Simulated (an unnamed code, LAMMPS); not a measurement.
# Glassy 40SiO2-28Al2O3-16Li2O-16SrO (mol %) (85 atoms): a single point

Wanted: forces, charges and levels of glassy 40SiO2-28Al2O3-16Li2O-16SrO (mol %) (85 atoms).

Calculated with the unnamed code; Kohn-Sham DFT, PBEsol, PAW (set soft_2), plane waves.

## Step 1: The starting structure

The cell holds 85 atoms: 10 Si, 14 Al, 8 Li, 4 Sr and 49 O. Cell: a = 9.957 Å, b = 9.957 Å, c = 9.957 Å, α = 90.0°, β = 90.0°, γ = 90.0°. 85 atoms (10 Si, 14 Al, 8 Li, 4 Sr, 49 O) placed at random at 3.11 g/cm³, melted at 4000 K for 10 ps at fixed volume with the Morse and Coulomb pair potential with partial charges (Pedone, Malavasi, Menziani, Cormack and Segre, J. Phys. Chem. B 110, 11780 (2006)). Quenched from 4000 K to 300 K at 6 K/ps and fixed volume, held 5 ps, then minimised at fixed cell.

What the set-up can't give: The quench rate of 6 K/ps far exceeds what a furnace or splat quench reaches, so expect more defects and frozen-in strain than in a real sample. The starting topology of bonds comes from the classical model, and needn't be the one that DFT or experiment would give. Only the Γ point is sampled, in a cell whose shortest periodic width is 10 Å.

## Step 2: The classical run that made the cell

A classical potential makes the cell.

This step: classical MD, Morse and Coulomb pair potential with partial charges (Pedone, Malavasi, Menziani, Cormack and Segre, J. Phys. Chem. B 110, 11780 (2006)) (LAMMPS 22 Jul 2025 - Update 4).

Input file in.lmp:

```
# melt-quench of Si10Al14Li8Sr4O49
units metal
atom_style charge
boundary p p p
region box block 0 9.9565 0 9.9565 0 9.9565
create_box 5 box
mass 1 28.0850   # Si
mass 2 26.9815   # Al
mass 3 6.9400   # Li
mass 4 87.6200   # Sr
mass 5 15.9990   # O
create_atoms 1 random 10 433863 NULL overlap 1.5 maxtry 2000
create_atoms 2 random 14 433870 NULL overlap 1.5 maxtry 2000
create_atoms 3 random 8 433877 NULL overlap 1.5 maxtry 2000
create_atoms 4 random 4 433884 NULL overlap 1.5 maxtry 2000
create_atoms 5 random 49 433891 NULL overlap 1.5 maxtry 2000
pair_style hybrid/overlay pedone 5.5 coul/long 8.0
pair_coeff * * coul/long
pair_coeff 1 5 pedone 0.340554 2.006700 2.100000 1   # Si-O
pair_coeff 2 5 pedone 0.361581 1.900442 2.164818 0.9   # Al-O
pair_coeff 3 5 pedone 0.001114 3.429506 2.681360 1   # Li-O
pair_coeff 4 5 pedone 0.019623 1.886000 3.328330 3   # Sr-O
pair_coeff 5 5 pedone 0.042395 1.379316 3.618701 22   # O-O
set type 1 charge 2.4
set type 2 charge 1.8
set type 3 charge 0.6
set type 4 charge 1.2
set type 5 charge -1.2
kspace_style pppm 1.0e-4
neigh_modify delay 0 every 1 check yes
thermo_style custom step time temp pe press density
thermo_modify norm yes
timestep 0.002
thermo 100
# [... 18 lines left out ...]
thermo 1250
fix md all nvt temp 300 300 0.2
run 2500 post no
unfix md
thermo 100
min_style cg
minimize 0 1e-3 2000 20000
write_dump all custom glass.dump id type xs ys zs modify sort id
```

Command:

```
lmp -in in.lmp -log none -nocite
```

Numbers of over 12 decimals in the logs are rounded to 6 here.

What it wrote:

```text
LAMMPS (22 Jul 2025 - Update 4)
Created orthogonal box = (0 0 0) to (9.9565 9.9565 9.9565)
Created 10 atoms
Created 14 atoms
Created 8 atoms
Created 4 atoms
Created 49 atoms
PPPM initialization ...
  G vector (1/distance) = 0.37385585
  grid = 10 10 10
  estimated relative force accuracy = 8.184063e-05
   Step          Time           Temp          PotEng         Press         Density
         0   0              0             -3.8968555      676781.9       3.109985
        96   0.192          0             -12.997526      10702.763      3.109985
Minimization stats:
  Stopping criterion = energy tolerance
  Energy initial, next-to-last, final =
     -3.89685551606166  -12.9964084660968  -12.9975258666532
  Force two-norm initial, final = 259.41852 1.8204037
  Iterations, force evaluations = 96 125
   Step          Time           Temp          PotEng         Press         Density
[... 12 lines left out ...]
[... 1 line left out ...]
   Step          Time           Temp          PotEng         Press         Density
[... 12 lines left out ...]
   Step          Time           Temp          PotEng         Press         Density
[... 2 lines left out ...]
    316250   632.5          309.58214     -13.077855      15378.377      3.109985
    316833   633.666        303.27325     -13.075006      13944.797      3.109985
   Step          Time           Temp          PotEng         Press         Density
    316833   633.666        303.27325     -13.075006      13944.797      3.109985
    316851   633.702        303.27325     -13.110902      10895.864      3.109985
Minimization stats:
  Stopping criterion = linesearch alpha is zero
  Energy initial, next-to-last, final =
     -13.0750063537995   -13.110902243405   -13.110902243405
  Force two-norm initial, final = 11.051841 0.38558927
  Iterations, force evaluations = 18 69
```

## Step 3: Plane-wave single point

One self-consistent run at the given positions yields energy and forces.

Input file input.yaml:

```yaml
crystal:
  lattice:
    - [9.9565, 0.0, 0.0]
    - [0.0, 9.9565, 0.0]
    - [0.0, 0.0, 9.9565]
  atoms:
    - { symbol: Si, position: [0.70318, 0.00438, 0.12204] }
    - { symbol: Si, position: [0.03904, 0.25425, 0.64855] }
    - { symbol: Si, position: [0.03449, 0.84094, 0.54625] }
    - { symbol: Si, position: [0.03227, 0.81567, 0.8567] }
    - { symbol: Si, position: [0.09513, 0.23899, 0.35449] }
    - { symbol: Si, position: [0.75338, 0.2149, 0.75853] }
    - { symbol: Si, position: [0.3478, 0.92012, 0.53486] }
    - { symbol: Si, position: [0.33739, 0.6113, 0.2774] }
    - { symbol: Si, position: [0.34484, 0.37791, 0.05659] }
    - { symbol: Si, position: [0.35285, 0.20532, 0.6769] }
    - { symbol: Al, position: [0.74384, 0.74498, 0.92797] }
    - { symbol: Al, position: [0.6711, 0.42484, 0.99432] }
    - { symbol: Al, position: [0.92868, 0.54612, 0.58321] }
    - { symbol: Al, position: [0.90816, 0.41859, 0.15448] }
    - { symbol: Al, position: [0.59079, 0.94017, 0.83458] }
    - { symbol: Al, position: [0.42086, 0.61906, 0.59264] }
    - { symbol: Al, position: [0.70932, 0.34486, 0.4612] }
    - { symbol: Al, position: [0.69146, 0.6704, 0.65735] }
    - { symbol: Al, position: [0.2576, 0.59977, 0.85722] }
    - { symbol: Al, position: [0.31893, 0.88996, 0.96652] }
    - { symbol: Al, position: [0.61197, 0.2675, 0.23071] }
    - { symbol: Al, position: [0.4723, 0.87195, 0.24298] }
    - { symbol: Al, position: [0.3247, 0.10816, 0.21161] }
    - { symbol: Al, position: [0.3961, 0.36121, 0.3992] }
    - { symbol: Li, position: [0.46904, 0.1501, 0.96406] }
    - { symbol: Li, position: [0.54688, 0.3761, 0.71317] }
    - { symbol: Li, position: [0.97378, 0.50233, 0.82922] }
    - { symbol: Li, position: [0.20599, 0.47578, 0.55709] }
    - { symbol: Li, position: [0.88427, 0.08576, 0.33497] }
    - { symbol: Li, position: [0.06997, 0.55973, 0.03565] }
    - { symbol: Li, position: [0.49795, 0.63086, 0.03621] }
    - { symbol: Li, position: [0.05725, 0.60319, 0.34054] }
    - { symbol: Sr, position: [0.6916, 0.98797, 0.50361] }
    - { symbol: Sr, position: [0.02318, 0.85095, 0.19996] }
    - { symbol: Sr, position: [0.70902, 0.62849, 0.29367] }
    - { symbol: Sr, position: [0.04771, 0.16556, 0.98976] }
    - { symbol: O, position: [0.66182, 0.89989, 0.00227] }
    - { symbol: O, position: [0.03098, 0.41537, 0.64589] }
    - { symbol: O, position: [0.00012, 0.86285, 0.70658] }
    - { symbol: O, position: [0.29562, 0.22647, 0.07458] }
    - { symbol: O, position: [0.39877, 0.93477, 0.38301] }
    - { symbol: O, position: [0.938, 0.58609, 0.19126] }
    - { symbol: O, position: [0.70399, 0.27017, 0.61636] }
    - { symbol: O, position: [0.16607, 0.11069, 0.28541] }
    - { symbol: O, position: [0.71959, 0.74317, 0.50984] }
    - { symbol: O, position: [0.14353, 0.91299, 0.93326] }
    - { symbol: O, position: [0.18696, 0.21054, 0.69481] }
    - { symbol: O, position: [0.4266, 0.24772, 0.80535] }
    - { symbol: O, position: [0.6144, 0.13612, 0.10422] }
    - { symbol: O, position: [0.57215, 0.40783, 0.36506] }
    - { symbol: O, position: [0.94941, 0.92175, 0.44081] }
    - { symbol: O, position: [0.43079, 0.96988, 0.86939] }
    - { symbol: O, position: [0.20957, 0.69617, 0.25498] }
    - { symbol: O, position: [0.38174, 0.05951, 0.60778] }
    - { symbol: O, position: [0.43684, 0.21437, 0.29035] }
    - { symbol: O, position: [0.90232, 0.8035, 0.94586] }
    - { symbol: O, position: [0.46534, 0.69891, 0.22717] }
    - { symbol: O, position: [0.40237, 0.31164, 0.56535] }
    - { symbol: O, position: [0.96204, 0.40108, 0.99274] }
    - { symbol: O, position: [0.01817, 0.20488, 0.4945] }
    - { symbol: O, position: [0.2088, 0.34142, 0.39958] }
    - { symbol: O, position: [0.5018, 0.39859, 0.03845] }
    - { symbol: O, position: [0.36426, 0.95535, 0.12807] }
    - { symbol: O, position: [0.0245, 0.67863, 0.51932] }
    - { symbol: O, position: [0.83144, 0.46518, 0.4656] }
    - { symbol: O, position: [0.68575, 0.60067, 0.99245] }
    - { symbol: O, position: [0.63935, 0.92101, 0.2472] }
    - { symbol: O, position: [0.56903, 0.55428, 0.64459] }
    - { symbol: O, position: [0.85667, 0.03396, 0.13457] }
    - { symbol: O, position: [0.19121, 0.88608, 0.53922] }
    - { symbol: O, position: [0.65763, 0.78964, 0.77999] }
    - { symbol: O, position: [0.73748, 0.38034, 0.15378] }
    - { symbol: O, position: [0.09775, 0.66949, 0.86234] }
    - { symbol: O, position: [0.33127, 0.4688, 0.2001] }
    - { symbol: O, position: [0.83823, 0.60006, 0.72058] }
    - { symbol: O, position: [0.42832, 0.79492, 0.5927] }
    - { symbol: O, position: [0.91983, 0.19965, 0.74423] }
    - { symbol: O, position: [0.00049, 0.30612, 0.24817] }
    - { symbol: O, position: [0.71991, 0.19826, 0.35754] }
    - { symbol: O, position: [0.69015, 0.06827, 0.77596] }
    - { symbol: O, position: [0.29759, 0.57374, 0.69848] }
    - { symbol: O, position: [0.25597, 0.4618, 0.9585] }
    - { symbol: O, position: [0.36183, 0.57036, 0.43167] }
    - { symbol: O, position: [0.35139, 0.72053, 0.94628] }
    - { symbol: O, position: [0.7132, 0.32099, 0.86679] }
kpoints:
  mp_grid: { grid: [1, 1, 1] }
hamiltonian:
  xc: pbesol
scf:
  occupations: { method: fixed }
output:
  forces: true
  stress: true
  populations: true
  dos:
    method: { smearing: { sigma: 0.08 } }
    de: 0.1
    projected: { site_lists: { Al: [Al], Li: [Li], O: [O], Si: [Si], Sr: [Sr] } }
  eigenvalues: true
  write_density: true
  write_potential: true
  volumetric_format: npy
```

Command:

```
dft run input.yaml --threads 8 --pin off --max-ram 15872MiB --backend cpu --events-out ev --progress --plain --runs-dir out
```

What it wrote:

```text
Engine: dft, aarch64-unknown-linux-gnu
Pseudopotentials: kind: paw
Pseudopotential: Si, paw, valence charge 4, recommended cutoff 420 eV (normal), Si.paw
Pseudopotential: Al, paw, valence charge 3, recommended cutoff 420 eV (normal), Al.paw
Pseudopotential: Li, paw, valence charge 3, recommended cutoff 420 eV (normal), Li.paw
Pseudopotential: Sr, paw, valence charge 10, recommended cutoff 420 eV (normal), Sr.paw
Pseudopotential: O, paw, valence charge 6, recommended cutoff 420 eV (normal), O.paw
Functional definition: PBEsol
  exchange = pbesol_x
  correlation = pbesol_c
Crystal: 85 atoms, lattice volume = 987.007 Å³
Basis set: ecut = 420 eV, 19309 PW (Γ), exchange–correlation on 144×144×144 points (8 copies of the dense FFT grid, shifted against one another)
Bands: 305, of which v1, the nominal top of the filled ones, is band 220 counted from 1 (219 counted from 0)
Symmetry: 1 space group operations
Space group: P1 (ITA 1), of the structure as read, at distance tolerance 1.0e-4 Å
k-points: 1
Non-local potential: Si, projectors of the file, l = 0: 2, l = 1: 2, l = 2: 2
Non-local potential: Al, projectors of the file, l = 0: 2, l = 1: 2, l = 2: 1
Non-local potential: Li, projectors of the file, l = 0: 3, l = 1: 2, l = 2: 1
Non-local potential: Sr, projectors of the file, l = 0: 3, l = 1: 2, l = 2: 2
Non-local potential: O, projectors of the file, l = 0: 2, l = 1: 2, l = 2: 1
PAW form: soft (Blöchl's): semilocal exchange-correlation on the pseudo side does not see the compensation charge
PAW frozen core: Si, regenerated for the run's functional, and the local potential with it (the file was generated under x = pbe(κ = 0.804, μ = 0.219515), c = pbe(β = 0.066725))
PAW frozen core: Al, regenerated for the run's functional, and the local potential with it (the file was generated under x = pbe(κ = 0.804, μ = 0.219515), c = pbe(β = 0.066725))
PAW frozen core: Sr, regenerated for the run's functional, and the local potential with it (the file was generated under x = pbe(κ = 0.804, μ = 0.219515), c = pbe(β = 0.066725))
PAW frozen core: O, regenerated for the run's functional, and the local potential with it (the file was generated under x = pbe(κ = 0.804, μ = 0.219515), c = pbe(β = 0.066725))
PAW one-centre angular grid: Si, 110 points (default); XC on 64 Gauss nodes
PAW one-centre angular grid: Al, 110 points (default); XC on 64 Gauss nodes
PAW one-centre angular grid: Li, 110 points (default); XC on 64 Gauss nodes
PAW one-centre angular grid: Sr, 110 points (default); XC on 64 Gauss nodes
PAW one-centre angular grid: O, 110 points (default); XC on 64 Gauss nodes
Initial density: superposition of atomic densities (neutral atoms: chi_scale 0, normalization atom), corrected by the library's trained network
Initial wavefunctions: pseudopotential atomic-orbital guess
Functional: x = pbesol(κ = 0.804, μ = 0.123457), c = pbesol(β = 0.046)
SCF iter   1: F=—  HF=-56742.154567 eV  |F-HF|=—  |Δ(HF+E_count)|=         —  Δρ=1.24e-2  dr2=1.22e0  ethr=1.77e-3  ⟨swp⟩=6.0  Hψ=1191  notcnv=0  defer=82
preconditioner: auto → Resta (q_TF=auto, 2.385 Å⁻¹)  ε∞=3.4  [insulator: Δε(μ)=3.165 eV  Ē_g=15.676 eV  n_scr=250 (ndim 8)  ℏωp=24.1 eV  f_vac=0.041  ε∞_Penn≈3.4]
SCF iter   2: F=—  HF=-56741.815484 eV  |F-HF|=—  |Δ(HF+E_count)|=   3.39e-1  Δρ=2.13e-3  dr2=2.75e-2  ethr=2.78e-4  ⟨swp⟩=2.0  Hψ=495  notcnv=0  defer=83
SCF iter   3: F=—  HF=-56741.813953 eV  |F-HF|=—  |Δ(HF+E_count)|=   1.53e-3  Δρ=9.46e-4  dr2=9.28e-3  ethr=6.24e-6  ⟨swp⟩=3.0  Hψ=404  notcnv=0  defer=83
SCF iter   4: F=—  HF=-56741.814708 eV  |F-HF|=—  |Δ(HF+E_count)|=   7.55e-4  Δρ=6.50e-4  dr2=3.76e-3  ethr=2.11e-6  ⟨swp⟩=3.0  Hψ=395  notcnv=0  defer=83
SCF iter   5: F=—  HF=-56741.814067 eV  |F-HF|=—  |Δ(HF+E_count)|=   6.41e-4  Δρ=1.07e-4  dr2=1.52e-4  ethr=8.54e-7  ⟨swp⟩=2.0  Hψ=401  notcnv=0  defer=83
SCF iter   6: F=—  HF=-56741.814133 eV  |F-HF|=—  |Δ(HF+E_count)|=   6.63e-5  Δρ=5.69e-5  dr2=2.79e-5  ethr=3.46e-8  ⟨swp⟩=2.0  Hψ=435  notcnv=0  defer=82
SCF iter   7: F=—  HF=-56741.815581 eV  |F-HF|=—  |Δ(HF+E_count)|=   1.45e-3  Δρ=1.84e-5  dr2=3.13e-6  ethr=6.33e-9  ⟨swp⟩=2.0  Hψ=524  notcnv=0  defer=82
SCF iter   8: F=—  HF=-56741.815582 eV  |F-HF|=—  |Δ(HF+E_count)|=   1.30e-6  Δρ=5.39e-6  dr2=3.13e-7  ethr=7.10e-10  ⟨swp⟩=2.0  Hψ=384  notcnv=0  defer=82
SCF iter   9: F=—  HF=-56741.815583 eV  |F-HF|=—  |Δ(HF+E_count)|=   3.31e-7  Δρ=3.90e-6  dr2=1.24e-7  ethr=2.27e-11  ⟨swp⟩=24.0  Hψ=3264  notcnv=0
SCF iter  10: F=-56741.815583 eV  HF=-56741.815583 eV  |F-HF|=7.17e-9  |Δ(HF+E_count)|=   5.36e-9  Δρ=8.82e-7  dr2=8.84e-9  ethr=2.27e-11  ⟨swp⟩=9.0  Hψ=1755  notcnv=0
SCF 1 converged in 10 iterations: F = -56741.815583 eV  dr2 = 8.84e-9
  greatest PAW one-centre occupation: 1.000 electrons in one spin orbital (limit 2), on the Li atom at site 31 (counted from 0), in its partial waves of l = 0
SCF converged after 10 iterations
Free energy (F): -56741.815583 eV
Harris-Foulkes:  -56741.815583 eV  (|F-HF|=7.17e-9)
Internal energy: -56741.815583 eV  (E = F + TS)
E sigma→0 (E₀):  -56741.815583 eV
Fermi energy:    5.477729 eV
--- Per-component energies (eV) ---
  E_band       = -1864.496404
  E_kinetic    = 10717.408243
  E_local      = -24508.112280  (includes V_loc(G=0)·N_el)
  E_nonlocal   = 3317.929488
  E_hartree    = 8520.716192
  E_xc         = -5500.636147
  E_vxc        = -6292.201685  (∫ρ·V_xc dr)
  E_paw        = -29605.669057  (= ΣΔE_a)
  E_vpaw       = -2141.078449  (= ΣTr[D̂ρ^β])
  E_aug_tail   = 0.124514  (compensation charges beyond the density's cutoff)
  E_ewald      = -19686.426587
  E_core_change = 2.850050  (= ΣΔE_core)
  E_smearing   = -0.000000  (= −TS)
  E_closure    = 0.000000  (closes the sum)
  Σ components = -56741.815583   (vs F -56741.815583, Δ=0.00e0)
--- Forces (eV/Å), atoms counted from 1 ---
  atom   1  Si    -0.98814043     0.08441686    -0.19006279
  atom   2  Si     0.48614340     0.50273322    -1.45301964
  atom   3  Si     1.13568929    -0.77342137     1.09477720
  atom   4  Si     1.27551879    -0.16496783    -0.85997903
  atom   5  Si     1.86275396     1.18172528     0.98020328
  atom   6  Si     0.28701736    -0.01282461    -1.21488323
  atom   7  Si    -0.50093231    -0.75861440     0.22866943
  atom   8  Si    -0.06433943     0.11073900    -0.45733120
  atom   9  Si     0.02648319     1.10964303     1.42550105
  atom  10  Si    -0.82970791    -0.08965212    -1.59773487
  atom  11  Al    -0.14296689     0.61843640    -0.53275466
  atom  12  Al     0.39038835     0.33522285     0.35665333
  atom  13  Al    -1.12435400     0.09712306    -0.10972426
  atom  14  Al     0.32716962     0.16416877     0.15198731
[...]
atom  84  O      0.38981721    -0.48002968     0.50236395
  atom  85  O     -0.26295387     0.43360026     0.42995455
  max |Σ_I F_I| component: 7.10e-5 eV/Å
--- Stress (GPa, compression-positive) ---
        7.204079       0.022769      -0.677161
        0.022775       3.498693      -1.605230
       -0.677158      -1.605227       7.265817
  P = ⅓ Tr σ = 5.9895 GPa (59.895 kbar)
--- Band table (eV) ---
  k-point 0: bands = ["-38.6162", "-38.1177", "-37.9898", "-37.8741", [... 289 levels ...], "15.0758", "15.1034", "15.1543", "15.2350", "15.2677", "15.3048", "15.3676", "15.4845", "15.5027", "15.5423", "15.5534", "15.6500"]
--- Löwdin populations: 85 sites ---
  site symbol       q [e]
     0     Si      2.3566
     1     Si      2.2946
     2     Si      2.3210
[...]
84      O      6.8219
  spilling = 0.011487 (of n_electrons = 440.000000)
```

Wall time 33 s (8 threads of Arm Neoverse N1, shared host); peak memory 1.3 GiB.

Numbers from this run:

```yaml
free_energy: -56741.8156 eV
free_energy_per_atom: -667.5508 eV/atom
scf_cycles: 10
pressure: 5.99 GPa
r_m_s_force_component: 0.8004 eV/Å
longest_force: 3.022 eV/Å
fermi_energy: 5.478 eV
spacing_of_highest_filled_and_lowest_empty_level: 3.193 eV
spilling_of_the_projection: 0.01149
```

Length of the force by element:

```csv
element,coordination,atoms,mean length of the force (eV/Å),spread,least,most
Al,all,14,0.961,0.423,0.396,1.88
Li,all,8,0.497,0.106,0.357,0.665
O,all,49,1.44,0.591,0.527,3.02
Si,all,10,1.46,0.525,0.475,2.41
Sr,all,4,0.913,0.267,0.523,1.20
```

Löwdin charges by element (they lack the spilled electrons, 0.059 e an atom on average):

```csv
element,coordination,atoms,mean charge (e),spread,least,most
Al,all,14,1.26,0.0453,1.13,1.31
Li,all,8,0.802,0.0278,0.741,0.831
O,all,49,-0.880,0.0771,-1.10,-0.761
Si,all,10,1.68,0.0192,1.64,1.71
Sr,all,4,1.83,0.0179,1.81,1.85
```

States in the cell by windows of 1 eV, zero at the Fermi level; the larger projections on atomic orbitals stand beside the total:

```csv
from (eV),to (eV),total,O p
-14,-10,0.0,0.0
-10,-9,6.0,4.0
-9,-8,7.9,5.6
-8,-7,12.4,9.2
-7,-6,23.4,18.0
-6,-5,30.0,23.7
-5,-4,42.5,35.8
-4,-3,51.0,45.7
-3,-2,57.4,53.5
-2,-1,46.7,44.3
-1,0,15.1,14.4
0,1,1.6,1.5
1,3,0.0,0.0
3,4,2.0,0.0
4,5,7.0,0.4
```

The curve was stored every 0.10 eV, coarse against its broadening of 0.08 eV, so these counts are rough.

With fixed occupations the program's Fermi level is the highest filled level; weight inside the gap is the broadening of levels at its edges.

Between -26 and -14 eV lie 122 more states.

The stored curve holds about 416 of the 440 electrons; the rest, give or take the few that broadening carries across the Fermi level, lie in deeper levels below its range.

The levels nearest the highest filled one (over half full), pooled over k-points and spins:

```csv
level less the highest filled one (eV),occupation
-0.855,2
-0.771,2
-0.699,2
-0.630,2
-0.370,2
0,2
3.19,0
4.34,0
4.41,0
4.84,0
4.95,0
5.10,0
```

Valence density in the ac plane at fractional y = 0.611, with atoms of Si and Al and Li and Sr and O within 0.2 Å of it. It is the smooth field of the valence electrons, not physical close to the nuclei.

Ten steps, logarithmic in the rise over the least value, from '0' (0.0 e/Å³) to '9' (6.5 e/Å³), each cell a mean:
```
1222212223321221368986310000
2344432233321000246764210000
3566532122211000013332110001
3577531112210000001111222111
2355432333210000000112455321
1122224566421011221124788631
0000125788532234443235899742
1000025788632356764235788632
2110013566421357764223455432
4321001233211245653222233223
6542100122221233332222122235
6642100134543211111122111235
5532000247764210001111111124
3321001358875200001222111112
3662011357764200024554210001
6995223345543210146777521111
4773344432333321257777632233
4222345531244432247777533565
5311344443344432135665435898
5311123322333331112332235898
4210011111112211011111124676
2210000000001342123332112333
1452000001113896246764210111
1442101112213785368986310000
```
Columns run along a (10.0 Å), rows up along c (10.0 Å). Atoms in or near the plane, at fractional coordinates: Si at (0.34, 0.28), Al at (0.42, 0.59), Al at (0.26, 0.86), Li at (0.50, 0.04), Li at (0.06, 0.34), Sr at (0.71, 0.29), O at (0.69, 0.99), O at (0.84, 0.72).

(Part 1 of 2 ends here.)

[Logs are printed without paths, hosts, clocks, repeated set-up lines and the standing remarks that a program may print on its own settings, such as how far it seeks lower states.]

[Hosts, paths, dates, database ids (printed as entryN), source tags and the programs' standing remarks are cut or masked in the printed files.]
